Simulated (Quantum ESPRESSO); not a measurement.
# Near-edge structure at the N K edge of WN2 (R-3m), part 2 of 4

Aim: the near-edge shape at the N K edge of WN2 (R-3m), and what the core hole does to it.

Quantum ESPRESSO 7.5; X-ray absorption near-edge structure, plane-wave PAW PBE, one-electron final states by a Lanczos continued fraction.

So far. Step 2 (The field without a hole): The mesh shows no gap, so the system is treated as a metal and the core electron is put at the Fermi level (neutral cell). Step 3 (Spectrum without a core hole, N atom 2): Main maxima below 24 eV (height): 1.2 eV (1.77), 3.8 eV (2.60), 5.1 eV (2.65), 5.8 eV (2.78), 13.6 eV (0.67) and 19.5 eV (0.63). A K edge sees empty p states on the absorber.

### Step 6. The atom with a core hole

Level of this step: all-electron atom with a core hole and its PAW potential, PBE, scalar-relativistic (Quantum ESPRESSO).

The frozen core must hold the hole, so the absorber gets a data set of its own.

Input file N.pbe-n-kjpaw-1sch.ld1.in:

```
&input
   title='N', zed=7., rel=1, iswitch=3, dft='PBE',
   config='1s1 2s2 2p4'
/
&inputp
   file_pseudopw='N.pbe-n-kjpaw-1sch.UPF', author='',
   lpaw=.true.,
   pseudotype=3,
   lloc=-1,
   rcloc=1.2,
   which_augfun='PSQ',
   rmatch_augfun_nc=.true.,
   nlcc=.true.,
   new_core_ps=.true.,
   rcore=0.7,
   tm=.true.,
   zval=6,
   lgipaw_reconstruction=.true., use_paw_as_gipaw=.true.
/
4
2S  1  0  2.00  0.00  1.00  1.30  0.0
2S  1  0  0.00  2.00  1.00  1.30  0.0
2P  2  1  4.00  0.00  0.90  1.35  0.0
2P  2  1  0.00  0.05  0.90  1.35  0.0
```

Command:

```console
ld1.x < N.pbe-n-kjpaw-1sch.ld1.in > N.pbe-n-kjpaw-1sch.ld1.out
```

The log of the run:

```text
     [... banner and references ...]
PAW data will be used for GIPAW calculation
     --------------------------- All-electron run ----------------------------

     N
     scalar relativistic calculation

     atomic number is  7.00
     dft =PBE   lsd =0 sic =0 latt =0  beta=0.20 tr2=1.0E-14
     Exchange-correlation= PBE
                           (   1   4   3   4   0   0   0)
     mesh =1085 r(mesh) =  99.89202 a.u. xmin = -7.00 dx = 0.01250
     1 Ry =  13.60569312 eV, c = 137.03599908

     n l     nl                  e(Ry)          e(Ha)          e(eV)
     1 0     1S 1( 1.00)       -32.1720       -16.0860      -437.7227
     2 0     2S 1( 2.00)        -1.5515        -0.7757       -21.1088
     2 1     2P 1( 4.00)        -0.7016        -0.3508        -9.5456

     final scf error:  1.1E-15 reached in  22 iterations

     Etot =     -79.267264 Ry,     -39.633632 Ha,   -1078.486072 eV

     Ekin =      78.983621 Ry,      39.491811 Ha,    1074.626914 eV
     Encl =    -192.016326 Ry,     -96.008163 Ha,   -2612.515200 eV
     Eh   =      44.141757 Ry,      22.070878 Ha,     600.579199 eV
     Exc  =     -10.376317 Ry,      -5.188159 Ha,    -141.176986 eV

     normalization and overlap integrals

     s(1S/1S) =  1.000000  <r> =   0.2201  <r2> =    0.0652  r(max) =   0.1447
     s(1S/2S) = -0.000186
     s(2S/2S) =  1.000000  <r> =   1.2157  <r2> =    1.7986  r(max) =   0.9315
     s(2P/2P) =  1.000000  <r> =   1.2537  <r2> =    2.0826  r(max) =   0.8221

     ------------------------ End of All-electron run ------------------------

     --------------------- Generating PAW atomic setup --------------------

      Generating local potential from pseudized AE potential:
      Matching radius rcloc =   1.2000

[...]
(   1   4   3   4   0   0   0)
     mesh =1085 r(mesh) =  99.89202 a.u. xmin = -7.00 dx = 0.01250
     1 Ry =  13.60569312 eV, c = 137.03599908

     n l     nl                  e(Ry)          e(Ha)          e(eV)
[...]
final scf error:  1.1E-15 reached in  22 iterations

     Etot =     -79.267264 Ry,     -39.633632 Ha,   -1078.486072 eV

     Ekin =      78.983621 Ry,      39.491811 Ha,    1074.626914 eV
     Encl =    -192.016326 Ry,     -96.008163 Ha,   -2612.515200 eV
     Eh   =      44.141757 Ry,      22.070878 Ha,     600.579199 eV
     Exc  =     -10.376317 Ry,      -5.188159 Ha,    -141.176986 eV

     normalization and overlap integrals

     s(1S/1S) =  1.000000  <r> =   0.2201  <r2> =    0.0652  r(max) =   0.1447
     s(1S/2S) = -0.000186
     s(2S/2S) =  1.000000  <r> =   1.2157  <r2> =    1.7986  r(max) =   0.9315
     s(2P/2P) =  1.000000  <r> =   1.2537  <r2> =    2.0826  r(max) =   0.8221

     ------------------------ End of All-electron run ------------------------

     ---------------------- Testing the pseudopotential ----------------------

     N
     scalar relativistic calculation

     atomic number is  7.00   valence charge is  6.00
     dft = SLA  PW   PBX  PBC   lsd =0 sic =0 latt =0  beta=0.20 tr2=1.0E-14
     mesh =1085 r(mesh) =  99.89202 xmin = -7.00 dx = 0.01250

     n l     nl             e AE (Ry)        e PS (Ry)    De AE-PS (Ry)
     1 0     2S   1( 2.00)       -1.55147       -1.55148        0.00001
     2 1     2P   1( 4.00)       -0.70159       -0.70160        0.00001

     eps = 4.9E-17  iter =  4

     Etot =     -79.267264 Ry,     -39.633632 Ha,   -1078.486072 eV
     Etotps =   -34.539093 Ry,     -17.269546 Ha,    -469.928299 eV

     Ekin =      31.645173 Ry,      15.822587 Ha,     430.554515 eV
     Encl =     -82.680333 Ry,     -41.340167 Ha,   -1124.923239 eV
     Ehrt =      26.872380 Ry,      13.436190 Ha,     365.617354 eV
     Ecxc =     -10.376313 Ry,      -5.188156 Ha,    -141.176929 eV
     (Ecc =      -0.159581 Ry,      -0.079791 Ha,      -2.171215 eV)

     ---------------------- End of pseudopotential test ----------------------
```

It took 0.79 s on 1 MPI rank of Intel Xeon Platinum 8488C (Sapphire Rapids), shared host; peak memory 0.12 GiB.

Removing the core electron and adding it to the valence shell costs the free atom 403.3 eV.

### Step 7. Supercell with XCH, N atom 2

The holes are 5.8 Å apart. The excited electron is kept in the cell, where it fills the lowest empty states and screens the hole.

Input file scf.in:

```
&control
   calculation='scf', prefix='x', pseudo_dir='../pp', outdir='tmp', tprnfor=.true.
/
&system
   ibrav=0, nat=12, ntyp=3, nbnd=60
   ecutwfc=50, ecutrho=530
   occupations='smearing', smearing='mv', degauss=0.015
/
&electrons
   conv_thr=1.2e-07, electron_maxstep=120
   mixing_beta=0.5
/
ATOMIC_SPECIES
W 1.0 W.pbe-spn-kjpaw.UPF
N0 1.0 N.pbe-n-kjpaw-1sch.UPF
N 1.0 N.pbe-n-kjpaw.UPF
CELL_PARAMETERS angstrom
  5.78000000 0.00000000 0.00000000
  2.89000000 -5.00562683 0.00000000
  2.89000000 1.66854228 -5.46666667
ATOMIC_POSITIONS crystal
W    0.00000000 0.00000000 0.00000000
W    0.00000000 0.50000000 0.00000000
W    0.50000000 0.00000000 0.00000000
W    0.50000000 0.50000000 0.00000000
N0   0.64600000 0.17700000 0.53100000
N    0.64600000 0.67700000 0.53100000
N    0.14600000 0.17700000 0.53100000
N    0.14600000 0.67700000 0.53100000
N    0.35400000 0.82300000 0.46900000
N    0.35400000 0.32300000 0.46900000
N    0.85400000 0.82300000 0.46900000
N    0.85400000 0.32300000 0.46900000
K_POINTS automatic
6 6 6 0 0 0
```

Command:

```console
OMP_NUM_THREADS=1 mpirun --oversubscribe --bind-to none -np 4 pw.x -nk 4 -in scf.in > scf.out
```

The log of the run:

```text
     [... banner and references ...]
[banner, memory and clock lines left out]
using ibrav=0 with symmetry is DISCOURAGED, use correct ibrav instead

     G-vector sticks info

     bravais-lattice index     =            0
     lattice parameter (alat)  =      10.9226  a.u.
     unit-cell volume          =    1067.3467 (a.u.)^3
     number of atoms/cell      =           12
     number of atomic types    =            3
     number of electrons       =        97.00
     number of Kohn-Sham states=           60
     kinetic-energy cutoff     =      50.0000  Ry
     charge density cutoff     =     530.0000  Ry
     scf convergence threshold =      1.2E-07
     mixing beta               =       0.5000
     number of iterations used =            8  plain     mixing
     Exchange-correlation= SLA  PW   PBX  PBC
                           (   1   4   3   4   0   0   0)

     celldm(1)=  10.922617  celldm(2)=   0.000000  celldm(3)=   0.000000
     celldm(4)=   0.000000  celldm(5)=   0.000000  celldm(6)=   0.000000

     crystal axes: (cart. coord. in units of alat)
               a(1) = (   1.000000   0.000000   0.000000 )
               a(2) = (   0.500000  -0.866025   0.000000 )
               a(3) = (   0.500000   0.288675  -0.945790 )

     reciprocal axes: (cart. coord. in units 2 pi/alat)
               b(1) = (  1.000000  0.577350  0.704878 )
               b(2) = (  0.000000 -1.154701 -0.352439 )
               b(3) = (  0.000000  0.000000 -1.057317 )

     ../pp/W.pbe-spn-kjpaw.UPF
     Pseudo is Projector augmented-wave + core cor, Zval = 14.0
     Shape of augmentation charge: PSQ
     Using radial grid of 1273 points,  6 beta functions with:
[...]
End of self-consistent calculation

          k = 0.0000 0.0000 0.0000 (  6365 PWs)   bands (ev):

   -62.7605 -62.7114 -62.6966 -62.6966 -27.2161 -27.1285 -27.1032 -27.1032
   -27.0688 -27.0688 -27.0525 -26.5100 -26.5060 -26.5060 -26.3306 -26.3306
    -8.6172  -6.0331  -5.3186  -5.3186  -3.1717  -2.6584  -2.6584   3.4107
     4.3545   4.3545   4.8208   5.4321   5.8350   6.1402   6.1402   6.3573
     6.3573   7.0082   7.9898   8.0993   8.0993   8.7926   9.3398   9.3398
     9.3839   9.5441   9.5441  10.7021  10.8997  10.8997  10.9211  11.5128
    11.5128  13.0324  13.0324  13.0411  13.1114  13.6284  13.6284  13.6617
    13.6617  13.6690  14.1066  14.1066

     [... bands of 31 further k-points ...]

     the Fermi energy is    11.7841 ev

!    total energy              =   -3271.08011675 Ry
     total all-electron energy =   -129987.365290 Ry
     estimated scf accuracy    <       0.00000002 Ry
     smearing contrib. (-TS)   =      -0.00081323 Ry
     internal energy E=F+TS    =   -3271.07930351 Ry

     The total energy is F=E-TS. E is the sum of the following terms:
     one-electron contribution =    -142.04306209 Ry
     hartree contribution      =     120.89583801 Ry
     xc contribution           =    -204.10688297 Ry
     ewald contribution        =    -563.93024970 Ry
     one-center paw contrib.   =   -2481.89494676 Ry

     convergence has been achieved in  19 iterations

     Forces acting on atoms (cartesian axes, Ry/au):

     atom    1 type  1   force =     0.00000000    0.00000000    0.01210247
     atom    2 type  1   force =    -0.00416905   -0.00240700   -0.00618053
     atom    3 type  1   force =    -0.00000000    0.00481401   -0.00618053
[...]
atom   11 type  3   force =    -0.00000000    0.06232097    0.01834587
     atom   12 type  3   force =     0.05397154   -0.03116048    0.01834587

     Total force =     0.122019     Total SCF correction =     0.000324

     XML data file, charge density, pseudopotentials, collected wavefunctions
```

It took 2.2 min on 4 MPI ranks; peak memory 0.43 GiB; 9 min of CPU time.

Energy with the hole: -1768568.202 eV, cores included.

[end of part 2 of 4]

[Banner, clock and machine lines of the logs are left out without a mark of their own.]

[Logs are printed without paths, hosts, clocks, repeated set-up lines and the standing remarks that a program may print on its own settings, such as how far it seeks lower states.]

[Hosts, paths, dates, database ids (printed as entryN), source tags and the programs' standing remarks are cut or masked in the printed files.]

[Lists of maxima count a maximum above −3 eV only where it reaches 4 % of the highest in the window and stands out from its surroundings by 2 % of it (1.5 % where it reaches 55 %); shoulders and weaker maxima are passed over, and of the rest the first, up to two pre-edge ones and the few strongest are named.]
